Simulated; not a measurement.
**AsPb (model structure): optical spectrum from first principles**

Aim: the dielectric function of AsPb (model structure), and the optical constants that follow from it. The structure is a model built here, which may or may not match a known phase. It was built so: All Sb replaced by As and Sn replaced by Pb in the Pm-3m structure of SnSb.

Method: DFT, PBE, plane-wave PAW, default files, scalar-relativistic, independent-particle optical response without local fields.

## Step 1: The starting structure

Symmetry: Pm-3m, No. 221, cubic system. Conventional cell: a = 3.355 Å, b = 3.355 Å, c = 3.355 Å, α = 90.00°, β = 90.00°, γ = 90.00°. Pb has 8 As at 2.91 Å nearest. Nearest to As lie 8 Pb at 2.91 Å. All Sb replaced by As and Sn replaced by Pb in the Pm-3m structure of SnSb. Farther neighbours are not listed.

Coordinates:

```cif
data_structure
_symmetry_space_group_name_H-M 'P 1'
_symmetry_Int_Tables_number 1
_cell_length_a 3.3546
_cell_length_b 3.3546
_cell_length_c 3.3546
_cell_angle_alpha 90.000
_cell_angle_beta 90.000
_cell_angle_gamma 90.000
_cell_volume 37.75
loop_
_atom_site_label
_atom_site_type_symbol
_atom_site_fract_x
_atom_site_fract_y
_atom_site_fract_z
_atom_site_occupancy
Pb1 Pb 0.50000 0.50000 0.50000 1
As2 As 0.00000 0.00000 0.00000 1
```

## Step 2: Relaxation

Spectra hang on bond lengths, so the cell is first brought to its minimum.

This step: DFT, PBE, plane-wave PAW, default files, scalar-relativistic, relaxation.

Input file input.yaml:

```yaml
crystal:
  lattice:
    - [3.35461367, 0.0, 0.0]
    - [0.0, 3.35461367, 0.0]
    - [0.0, 0.0, 3.35461367]
  atoms:
    - { symbol: Pb, position: [0.5, 0.5, 0.5] }
    - { symbol: As, position: [0.0, 0.0, 0.0] }
kpoints:
  mp_grid: { grid: [7, 7, 7] }
scf:
  occupations: { method: fermi_dirac, width: 0.05 }
hamiltonian:
  xc: pbe
  pseudopotentials: { kind: paw }
output:
  forces: true
  stress: true
relax:
  f_tol: 0.02
  max_steps: 50
  cell: {}
```

Command:

```sh
dft run input.yaml --threads 2 --pin off --max-ram 5120MiB --backend cpu --events-out ev --progress --plain --runs-dir out
```

Numbers of over 12 decimals in the logs are rounded to 6 here.

The log of the run:

```text
Engine: dft, aarch64-unknown-linux-gnu
Pseudopotentials: kind: paw
Pseudopotential: Pb, paw, valence charge 14, recommended cutoff 420 eV (normal), Pb.paw
Pseudopotential: As, paw, valence charge 15, recommended cutoff 420 eV (normal), As.paw
Functional definition: PBE
  parameter kappa = 0.804
  parameter beta = 0.066725
  exchange = pbe_x(kappa = kappa, mu = beta*pi^2/3)
  correlation = pbe_c(beta = beta)
Crystal: 2 atoms, lattice volume = 37.751 Å³
Basis set: ecut = 420 eV, 739 PW (Γ), exchange–correlation on 48×48×48 points (8 copies of the dense FFT grid, shifted against one another)
Bands: 19, of which v1, the nominal top of the filled ones, is band 15 counted from 1 (14 counted from 0)
Symmetry: 48 space group operations
Space group: Pm-3m (ITA 221), of the structure as read, at distance tolerance 3.4e-5 Å
k-points: 20 of 343
Non-local potential: Pb, projectors of the file, l = 0: 2, l = 1: 2, l = 2: 2, l = 3: 2
Non-local potential: As, projectors of the file, l = 0: 2, l = 1: 2, l = 2: 3, l = 3: 1
PAW form: soft (Blöchl's): semilocal exchange-correlation on the pseudo side does not see the compensation charge
PAW one-centre angular grid: Pb, 590 points (default); XC on 64 Gauss nodes
PAW one-centre angular grid: As, 590 points (default); XC on 64 Gauss nodes
Initial density: superposition of atomic densities (neutral atoms: chi_scale 0, normalization atom), corrected by the library's trained network
Initial wavefunctions: pseudopotential atomic-orbital guess
Functional: x = pbe(κ = 0.804, μ = 0.219515), c = pbe(β = 0.066725)
SCF iter   1: F=—  HF=-16761.089112 eV  |F-HF|=—  |Δ(HF+E_count)|=         —  Δρ=2.55e-3  dr2=4.35e-3  ethr=1.77e-3  ⟨swp⟩=6.2  Hψ=1915  notcnv=0
preconditioner: auto → none  [insulator: Δε(μ)=0.180 eV  Ē_g=17.025 eV  σ=0.050 eV  W_gap=0.64  n_scr=6 (ndim 8)  ℏωp=26.3 eV  f_vac=0.000  D(μ)=0.85/eV (n_scr^D=6)  ε∞_Penn≈3.4]
SCF iter   2: F=—  HF=-16761.087409 eV  |F-HF|=—  |Δ(HF+E_count)|=   1.70e-3  Δρ=1.13e-3  dr2=6.64e-4  ethr=1.50e-5  ⟨swp⟩=2.8  Hψ=877  notcnv=0  defer=1
SCF iter   3: F=—  HF=-16761.087322 eV  |F-HF|=—  |Δ(HF+E_count)|=   8.69e-5  Δρ=2.70e-4  dr2=2.64e-5  ethr=2.29e-6  ⟨swp⟩=2.0  Hψ=659  notcnv=0  defer=1
SCF iter   4: F=—  HF=-16761.087328 eV  |F-HF|=—  |Δ(HF+E_count)|=   5.45e-6  Δρ=9.05e-5  dr2=1.38e-6  ethr=9.09e-8  ⟨swp⟩=2.0  Hψ=668  notcnv=0  defer=1
SCF iter   5: F=—  HF=-16761.087329 eV  |F-HF|=—  |Δ(HF+E_count)|=   1.11e-6  Δρ=2.72e-5  dr2=1.94e-7  ethr=4.77e-9  ⟨swp⟩=2.0  Hψ=670  notcnv=0  defer=1
SCF iter   6: F=-16761.087329 eV  HF=-16761.087329 eV  |F-HF|=1.45e-8  |Δ(HF+E_count)|=   1.02e-7  Δρ=6.14e-6  dr2=6.87e-9  ethr=3.45e-10  ⟨swp⟩=4.4  Hψ=1250  notcnv=0
SCF 1 converged in 6 iterations: F = -16761.087329 eV  dr2 = 6.87e-9
  greatest PAW one-centre occupation: 0.999 electrons in one spin orbital (limit 2), on the As atom at site 1 (counted from 0), in its partial waves of l = 2
relax step   1: F+E_penalty+E_count = -16761.08732882 eV  Δ(F+E_penalty+E_count) = +0.000e0 eV  max|allowed force component| = 6.935e-30 eV/Å  Δτ_max = 0.0000 Å  P = +33.333 GPa  Ω = 37.751 Å³  (6 SCF iters, dr2 threshold 1.00e-7 eV, accepted)
Crystal: 2 atoms, lattice volume = 43.546 Å³
Basis set: ecut = 420 eV, 847 PW (Γ), exchange–correlation on 48×48×48 points (8 copies of the dense FFT grid, shifted against one another)
Initial density: handed on by an earlier stage of this run
Initial wavefunctions: those handed on with the density
iter 1 solved again at ethr=8.90e-5 eV; its pass at ethr=3.10e-3 eV (dr2=2.58e-2 eV) is discarded
SCF iter   1: F=—  HF=-16761.884748 eV  |F-HF|=—  |Δ(HF+E_count)|=         —  Δρ=5.45e-3  dr2=2.66e-2  ethr=8.90e-5  ⟨swp⟩=1.3  Hψ=2793  notcnv=0
preconditioner: auto → Kerker (q_TF=auto, 2.550 Å⁻¹)  [metal: Δε(μ)=0.090 eV  Ē_g=16.373 eV  σ=0.050 eV  W_gap=0.39  n_scr=18 (ndim 8)  ℏωp=24.5 eV  f_vac=0.000  D(μ)=1.33/eV (n_scr^D=6)]
SCF iter   2: F=—  HF=-16761.879360 eV  |F-HF|=—  |Δ(HF+E_count)|=   5.39e-3  Δρ=3.20e-3  dr2=8.26e-3  ethr=8.90e-5  ⟨swp⟩=2.1  Hψ=485  notcnv=0
SCF iter   3: F=—  HF=-16761.877791 eV  |F-HF|=—  |Δ(HF+E_count)|=   1.57e-3  Δρ=9.03e-4  dr2=4.47e-4  ethr=2.85e-5  ⟨swp⟩=2.0  Hψ=746  notcnv=0
SCF iter   4: F=—  HF=-16761.877423 eV  |F-HF|=—  |Δ(HF+E_count)|=   3.68e-4  Δρ=4.00e-4  dr2=3.25e-5  ethr=1.54e-6  ⟨swp⟩=2.0  Hψ=678  notcnv=0
SCF iter   5: F=—  HF=-16761.877438 eV  |F-HF|=—  |Δ(HF+E_count)|=   1.50e-5  Δρ=7.55e-5  dr2=2.38e-6  ethr=1.12e-7  ⟨swp⟩=2.7  Hψ=734  notcnv=0
SCF iter   6: F=-16761.877438 eV  HF=-16761.877438 eV  |F-HF|=1.12e-8  |Δ(HF+E_count)|=   4.17e-7  Δρ=1.72e-5  dr2=1.17e-7  ethr=6.90e-10  ⟨swp⟩=3.5  Hψ=1718  notcnv=0
SCF 2 converged in 6 iterations: F = -16761.877438 eV  dr2 = 1.17e-7
relax step   2: F+E_penalty+E_count = -16761.87743840 eV  Δ(F+E_penalty+E_count) = -7.901e-1 eV  max|allowed force component| = 4.717e-30 eV/Å  Δτ_max = 0.0000 Å  P = +12.859 GPa  Ω = 43.546 Å³  energy of the carried Pulay correction = -1.083e-3 eV  (6 SCF iters, dr2 threshold 2.00e-7 eV, accepted)
Crystal: 2 atoms, lattice volume = 48.176 Å³
Basis set: ecut = 420 eV, 925 PW (Γ), exchange–correlation on 48×48×48 points (8 copies of the dense FFT grid, shifted against one another)
iter 1 solved again at ethr=3.13e-5 eV; its pass at ethr=3.10e-3 eV (dr2=9.07e-3 eV) is discarded
SCF iter   1: F=—  HF=-16762.111556 eV  |F-HF|=—  |Δ(HF+E_count)|=         —  Δρ=3.06e-3  dr2=9.39e-3  ethr=3.13e-5  ⟨swp⟩=1.8  Hψ=2739  notcnv=0
preconditioner: auto → Resta (q_TF=auto, 2.507 Å⁻¹)  ε∞=3.2  [insulator: Δε(μ)=0.124 eV  Ē_g=15.862 eV  σ=0.050 eV  W_gap=0.55  n_scr=18 (ndim 8)  ℏωp=23.3 eV  f_vac=0.000  D(μ)=1.26/eV (n_scr^D=6)  ε∞_Penn≈3.2]
SCF iter   2: F=—  HF=-16762.109173 eV  |F-HF|=—  |Δ(HF+E_count)|=   2.38e-3  Δρ=1.38e-3  dr2=9.66e-4  ethr=3.13e-5  ⟨swp⟩=2.8  Hψ=703  notcnv=0
SCF iter   3: F=—  HF=-16762.109141 eV  |F-HF|=—  |Δ(HF+E_count)|=   3.24e-5  Δρ=5.37e-4  dr2=8.83e-5  ethr=3.33e-6  ⟨swp⟩=2.0  Hψ=635  notcnv=0
SCF iter   4: F=—  HF=-16762.109173 eV  |F-HF|=—  |Δ(HF+E_count)|=   3.22e-5  Δρ=1.81e-4  dr2=1.00e-5  ethr=3.05e-7  ⟨swp⟩=2.0  Hψ=663  notcnv=0
SCF iter   5: F=—  HF=-16762.109177 eV  |F-HF|=—  |Δ(HF+E_count)|=   4.58e-6  Δρ=3.72e-5  dr2=4.97e-7  ethr=3.46e-8  ⟨swp⟩=2.9  Hψ=686  notcnv=0
SCF iter   6: F=-16762.109178 eV  HF=-16762.109178 eV  |F-HF|=4.80e-10  |Δ(HF+E_count)|=   4.05e-7  Δρ=5.21e-6  dr2=8.11e-9  ethr=6.90e-10  ⟨swp⟩=4.8  Hψ=1281  notcnv=0
SCF 3 converged in 6 iterations: F = -16762.109178 eV  dr2 = 8.11e-9
relax step   3: F+E_penalty+E_count = -16762.10917777 eV  Δ(F+E_penalty+E_count) = -2.317e-1 eV  max|allowed force component| = 4.207e-30 eV/Å  Δτ_max = 0.0000 Å  P = +3.960 GPa  Ω = 48.176 Å³  energy of the carried Pulay correction = -1.844e-3 eV  (6 SCF iters, dr2 threshold 2.00e-7 eV, accepted)
[...]
relax step   4: F+E_penalty+E_count = -16762.14321963 eV  Δ(F+E_penalty+E_count) = -3.404e-2 eV  max|allowed force component| = 4.207e-30 eV/Å  Δτ_max = 0.0000 Å  P = +0.775 GPa  Ω = 50.566 Å³  energy of the carried Pulay correction = -2.207e-3 eV  (5 SCF iters, dr2 threshold 2.00e-7 eV, accepted)
[...]
relax step   5: F+E_penalty+E_count = -16762.14473770 eV  Δ(F+E_penalty+E_count) = -1.518e-3 eV  max|allowed force component| = 1.223e-29 eV/Å  Δτ_max = 0.0000 Å  P = +0.008 GPa  Ω = 51.234 Å³  energy of the carried Pulay correction = -2.305e-3 eV  (4 SCF iters, dr2 threshold 2.00e-7 eV, accepted)
[...]
relax step   6: F+E_penalty+E_count = -16762.15325976 eV  Δ(F+E_penalty+E_count) = -8.522e-3 eV  max|allowed force component| = 1.670e-29 eV/Å  Δτ_max = 0.0000 Å  P = +0.336 GPa  Ω = 51.234 Å³  stress off target by 3.36e-1 GPa  SCF on the basis re-selected at this cell (its energy is not comparable with the rows above)  (6 SCF iters)
[...]
relax step   7: F+E_penalty+E_count = -16762.15355997 eV  Δ(F+E_penalty+E_count) = -3.002e-4 eV  max|allowed force component| = 1.696e-29 eV/Å  Δτ_max = 0.0000 Å  P = +0.036 GPa  Ω = 51.531 Å³  energy of the carried Pulay correction = -4.361e-5 eV  (4 SCF iters, dr2 threshold 2.00e-7 eV, accepted)
iter 1 solved again at ethr=7.66e-8 eV; its pass at ethr=3.10e-3 eV (dr2=2.22e-5 eV) is discarded
SCF iter   1: F=—  HF=-16762.153594 eV  |F-HF|=—  |Δ(HF+E_count)|=         —  Δρ=1.31e-5  dr2=3.84e-8  ethr=7.66e-8  ⟨swp⟩=3.0  Hψ=2868  notcnv=0
preconditioner: auto → Kerker (q_TF=auto, 2.479 Å⁻¹)  [metal: Δε(μ)=0.022 eV  Ē_g=15.525 eV  σ=0.050 eV  W_gap=0.11  n_scr=18 (ndim 8)  ℏωp=22.5 eV  f_vac=0.000  D(μ)=1.46/eV (n_scr^D=6)]
SCF iter   2: F=—  HF=-16762.153610 eV  |F-HF|=—  |Δ(HF+E_count)|=   1.58e-5  Δρ=7.07e-6  dr2=1.35e-8  ethr=1.32e-10  ⟨swp⟩=2.1  Hψ=669  notcnv=0
SCF iter   3: F=—  HF=-16762.153610 eV  |F-HF|=—  |Δ(HF+E_count)|=   9.26e-9  Δρ=2.13e-6  dr2=2.08e-9  ethr=4.67e-11  ⟨swp⟩=2.8  Hψ=698  notcnv=0
SCF iter   4: F=—  HF=-16762.153610 eV  |F-HF|=—  |Δ(HF+E_count)|=   1.26e-9  Δρ=6.23e-7  dr2=1.64e-10  ethr=7.19e-12  ⟨swp⟩=2.0  Hψ=672  notcnv=0
SCF iter   5: F=-16762.153610 eV  HF=-16762.153610 eV  |F-HF|=3.64e-12  |Δ(HF+E_count)|=  4.73e-11  Δρ=2.05e-7  dr2=1.20e-11  ethr=1.00e-12  ⟨swp⟩=4.2  Hψ=1796  notcnv=0
SCF 8 converged in 5 iterations: F = -16762.153610 eV  dr2 = 1.20e-11
relax step   8: F+E_penalty+E_count = -16762.15361027 eV  Δ(F+E_penalty+E_count) = -5.030e-5 eV  max|allowed force component| = 1.302e-29 eV/Å  Δτ_max = 0.0000 Å  P = +0.035 GPa  Ω = 51.531 Å³  stress off target by 3.54e-2 GPa  SCF on the basis re-selected at this cell (its energy is not comparable with the rows above)  (5 SCF iters)
basis re-selected at this cell: Δ(F+E_penalty+E_count) = -5.030e-5 eV, ΔP = -0.001 GPa vs the last step (what re-selecting the basis moved, of the pressure what is left beyond the Pulay correction that the steps carried, after the strain that the cell walked since its last selection, with what the two solves' SCF thresholds leave and, on support functions, any second-order correction that the steps lacked; it is no m [...]
SCF converged after 5 iterations
Free energy (F): -16762.153610 eV
Harris-Foulkes:  -16762.153610 eV  (|F-HF|=3.64e-12)
Internal energy: -16762.141896 eV  (E = F + TS)
E sigma→0 (E₀):  -16762.147753 eV
Entropy (-TS):   -0.011714 eV (-5.857 meV/atom)
Fermi energy:    10.471752 eV
--- Per-component energies (eV) ---
  E_band       = -263.522131
  E_kinetic    = 389.708873
  E_local      = -2637.189094  (includes V_loc(G=0)·N_el)
  E_nonlocal   = -321.356202
  E_hartree    = 1308.144746
  E_xc         = -299.641766
  E_vxc        = -211.134625  (∫ρ·V_xc dr)
  E_paw        = -12239.051116  (= ΣΔE_a)
  E_vpaw       = -99.840699  (= ΣTr[D̂ρ^β])
  E_aug_tail   = 0.000057  (compensation charges beyond the density's cutoff)
  E_ewald      = -2962.757394
  E_smearing   = -0.011714  (= −TS)
  E_closure    = 0.000000  (closes the sum)
  Σ components = -16762.153610   (vs F -16762.153610, Δ=0.00e0)
--- Forces (eV/Å), atoms counted from 1 ---
  atom   1  Pb     0.00000000    -0.00000000     0.00000000
  atom   2  As    -0.00000000     0.00000000     0.00000000
  max |Σ_I F_I| component: 2.45e-29 eV/Å
--- Stress (GPa, compression-positive) ---
        0.035430       0.000000      -0.000000
        0.000000       0.035430      -0.000000
       -0.000000      -0.000000       0.035430
  P = ⅓ Tr σ = 0.0354 GPa (0.354 kbar)
--- Relaxed structure (6 steps of the walk, 6 accepted, 2 SCFs on fresh bases) ---
  F+E_penalty+E_count = -16762.15361027 eV   max|allowed force component| = 1.302e-29 eV/Å   (the final SCF, on the basis selected at the relaxed cell)
  cell:  # Å, volume = 51.5313 Å³
    - [3.721263, 0, 0]
    - [0, 3.721263, 0.0]
    - [0, 0.0, 3.721263]
  atoms:
    - { symbol: Pb, position: [0.500000, 0.500000, 0.500000] }
    - { symbol: As, position: [0, 0, 0] }
```

Wall time 4.7 s (2 threads of Arm Neoverse V2, shared host); peak memory 0.32 GiB; 8.3 s of CPU time.

Relaxation path:

```
step  energy less that of the first step (eV)  largest force component (eV/Å)  pressure (GPa)  volume (Å³)
   1                                   0.0000                          0.0000           33.33        37.75
   2                                  -0.7901                          0.0000           12.86        43.55
   3                                  -1.0218                          0.0000            3.96        48.18
   4                                  -1.0559                          0.0000            0.77        50.57
   5                                  -1.0574                          0.0000            0.01        51.23
  6*                                  -1.0659                          0.0000            0.34        51.23
   7                                  -1.0662                          0.0000            0.04        51.53
  8*                                  -1.0663                          0.0000            0.04        51.53
```

Relaxation steps marked * repeat the geometry before them on a plane-wave basis chosen anew for their cell, so energy and pressure can jump there.

The run keeps the 48 symmetry operations that it works with, so distortions that break them were not tested.

| conventional cell, symmetrised | before | after | change |
| --- | --- | --- | --- |
| a (Å) | 3.355 | 3.721 | +10.9 % |
| b (Å) | 3.355 | 3.721 | +10.9 % |
| c (Å) | 3.355 | 3.721 | +10.9 % |
| volume (Å³/atom) | 18.88 | 25.77 | +36.5 % |

Final coordinates:

```xyz
2
Lattice="3.7213 0.0000 0.0000 0.0000 3.7213 0.0000 0.0000 0.0000 3.7213" Properties=species:S:1:pos:R:3 pbc="T T T"
Pb    1.8606    1.8606    1.8606
As    0.0000    0.0000    0.0000
```

The relaxation ends with a pressure of 0.04 GPa.

## Step 3: Ground state and bands

First the ground state: is it a metal or has it a gap?

This step: DFT, PBE, plane-wave PAW, default files, scalar-relativistic, ground state.

Input file input.yaml:

```yaml
crystal:
  lattice:
    - [3.7212628595, 0.0, 0.0]
    - [0.0, 3.7212628595, 0.0]
    - [0.0, 0.0, 3.7212628595]
  atoms:
    - { symbol: Pb, position: [0.5, 0.5, 0.5] }
    - { symbol: As, position: [0.0, 0.0, 0.0] }
kpoints:
  mp_grid: { grid: [6, 6, 6] }
  band_path:
    path:
      - [[0.0, 0.0, 0.0], [0.0, 0.5, 0.0], [0.5, 0.5, 0.0], [0.0, 0.0, 0.0], [0.5, 0.5, 0.5], [0.0, 0.5, 0.0]]
      - [[0.5, 0.5, 0.0], [0.5, 0.5, 0.5]]
    npoints: 11
scf:
  occupations: { method: fermi_dirac, width: 0.05 }
  n_extra_bands: 6
hamiltonian:
  xc: pbe
  pseudopotentials: { kind: paw }
output:
  forces: true
  stress: true
  populations: true
  write_bands: true
```

The log of the run:

```text
[...]
Crystal: 2 atoms, lattice volume = 51.531 Å³
Basis set: ecut = 420 eV, 1021 PW (Γ), exchange–correlation on 50×50×50 points (8 copies of the dense FFT grid, shifted against one another)
Bands: 21, of which v1, the nominal top of the filled ones, is band 15 counted from 1 (14 counted from 0)
Symmetry: 48 space group operations
[...]
k-points: 20 of 216
[...]
SCF iter   1: F=—  HF=-16762.151943 eV  |F-HF|=—  |Δ(HF+E_count)|=         —  Δρ=8.66e-4  dr2=2.65e-4  ethr=1.77e-3  ⟨swp⟩=7.0  Hψ=2162  notcnv=0  defer=1
[...]
SCF iter   6: F=-16762.151203 eV  HF=-16762.151203 eV  |F-HF|=3.64e-12  |Δ(HF+E_count)|=   3.52e-8  Δρ=4.96e-6  dr2=1.20e-8  ethr=3.45e-10  ⟨swp⟩=8.0  Hψ=1905  notcnv=0
SCF 1 converged in 6 iterations: F = -16762.151203 eV  dr2 = 1.20e-8
[...]
NSCF: frozen V_eff on 68 k-points
SCF converged after 6 iterations
Free energy (F): -16762.151203 eV
[...]
Internal energy: -16762.136710 eV  (E = F + TS)
E sigma→0 (E₀):  -16762.143957 eV
Entropy (-TS):   -0.014493 eV (-7.247 meV/atom)
Fermi energy:    10.601266 eV
[...]
--- Stress (GPa, compression-positive) ---
       -0.593588       0.000000       0.000000
        0.000000      -0.593588       0.000000
        0.000000       0.000000      -0.593588
  P = ⅓ Tr σ = -0.5936 GPa (-5.936 kbar)
--- Band table (eV; the first three rows and the last of 20) ---
  k-point 0: bands = [... 11 lower, 4.6607, 9.4548, 9.4548, 9.4548, 15.2690, 15.2690, 17.5232, 17.5232, ... 2 higher]
  k-point 1: bands = [... 11 lower, 3.9856, 9.3619, 9.7526, 9.7526, 15.4481, 15.4795, 16.6486, 16.6486, ... 2 higher]
  k-point 2: bands = [... 11 lower, 2.4378, 9.8321, 10.5525, 10.5525, 13.1393, 14.8984, 14.8984, 16.0685, ... 2 higher]
  k-point 19: bands = [... 11 lower, 4.1796, 8.5209, 8.5209, 8.5209, 9.5651, 9.5651, 9.5651, 25.8684, ... 2 higher]
--- Löwdin populations: 2 sites ---
  site symbol       q [e]
     0     Pb     13.7256
     1     As     15.1988
  spilling = 0.002607 (of n_electrons = 29.000000)
```

Run time: 1.7 s. Hardware: 2 threads; peak memory 0.31 GiB; 3.2 s of CPU time.

In the SCF lines HF is the Harris–Foulkes energy and dr2 the Hartree energy of the density residual, in eV; the loop may stop once dr2 is under the threshold and the program's other checks hold. Hψ counts applications of the Hamiltonian.

This step gave:

```
free energy         : -16762.1512 eV
Fermi energy        : 10.60 eV
electrons           : 29
symmetry operations : 48
pressure            : -0.5936 GPa
volume              : 51.53 Å³
gap on the path     : 0 eV
```

There are states at the Fermi level within the smearing, so the occupations stay smeared and the carriers get a Drude term. The cell is left with a pressure of -0.6 GPa after its relaxation.

The electronic bands at the labelled points (eV, zero at the Fermi level; # counts the bands kept):

```csv
point,#2,#3,#4,#5,#6,#7,#8,#9
Γ,-5.94,-1.15,-1.15,-1.15,4.67,4.67,6.92,6.92
0.45 of the way,-7.13,-1.17,-0.60,-0.60,4.05,5.05,5.43,5.43
X,-9.31,0.49,0.57,0.61,0.61,3.24,3.24,5.99
0.45 of the way,-8.81,-2.58,-1.94,0.76,3.04,3.82,4.06,7.74
M,-7.63,-4.60,-4.60,0.99,4.79,4.79,5.01,6.96
0.45 of the way,-7.71,-3.49,-0.25,0.20,2.06,4.66,5.45,7.59
Γ,-5.94,-1.15,-1.15,-1.15,4.67,4.67,6.92,6.92
0.45 of the way,-7.48,-2.46,-2.46,0.10,3.56,3.56,4.04,8.66
R,-6.42,-2.08,-2.08,-2.08,-1.04,-1.04,-1.04,15.27
0.45 of the way,-7.92,-3.02,-2.56,-1.25,0.25,2.97,4.06,9.90
X,-9.31,0.49,0.57,0.61,0.61,3.24,3.24,5.99
jump to M,-7.63,-4.60,-4.60,0.99,4.79,4.79,5.01,6.96
0.55 of the way,-7.06,-3.69,-3.69,-1.03,0.94,1.52,1.52,10.87
R,-6.42,-2.08,-2.08,-2.08,-1.04,-1.04,-1.04,15.27
```

The electronic bands as a text plot (rows in eV, shown from -8.0 to 8.0 only):

```
    7.7 |   *      * **  **** *       **              *
    7.0 |* *      *    **    * ***** *                 *  *
    6.3 | *      *            * ** **                   *
    5.7 |  ******           *****                    *   *
    5.0 |****         ****** *  ******   *          * *   *
    4.3 |   **     **** *****  *      *** *        *   *  *
    3.7 |     ** ****    *           *  *           **  *  *
    3.0 |    *  *  *      *   *       **   *      **  * ** **
    2.3 |     *   *        **            *        *    *    *
    1.7 |        *           *            *      *   ** *    *
    1.0 |      *  *********          ***    *    *  *     *  **
    0.3 |     ****         ****         *  *       *   *** *  *
   -0.3 |   ***  **         *****   *       *** ***  ****   *  *
   -1.0 |*****   *             *****     *   ****  ** **     * **
   -1.7 |         **       *    *   **    *      **  **       **
   -2.3 |          **     *   **      **** ******  ***         **
   -3.0 |           *        *            * *    ****
   -3.7 |            *   * **                                **
   -4.3 |            ******                               ***
   -5.0 |
   -5.7 |*                        *
   -6.3 | *                     ** **        ****              **
   -7.0 |  **                 **     ***   **    *           **
   -7.7 |             **** ***          ***       **      ***
         Γ      X      M          Γ            R        X|M     R
```

(Part 1 of 2 ends here.)

[Logs are printed without paths, hosts, clocks, repeated set-up lines and the standing remarks that a program may print on its own settings, such as how far it seeks lower states.]

[Hosts, paths, dates, database ids (printed as entryN), source tags and the programs' standing remarks are cut or masked in the printed files.]
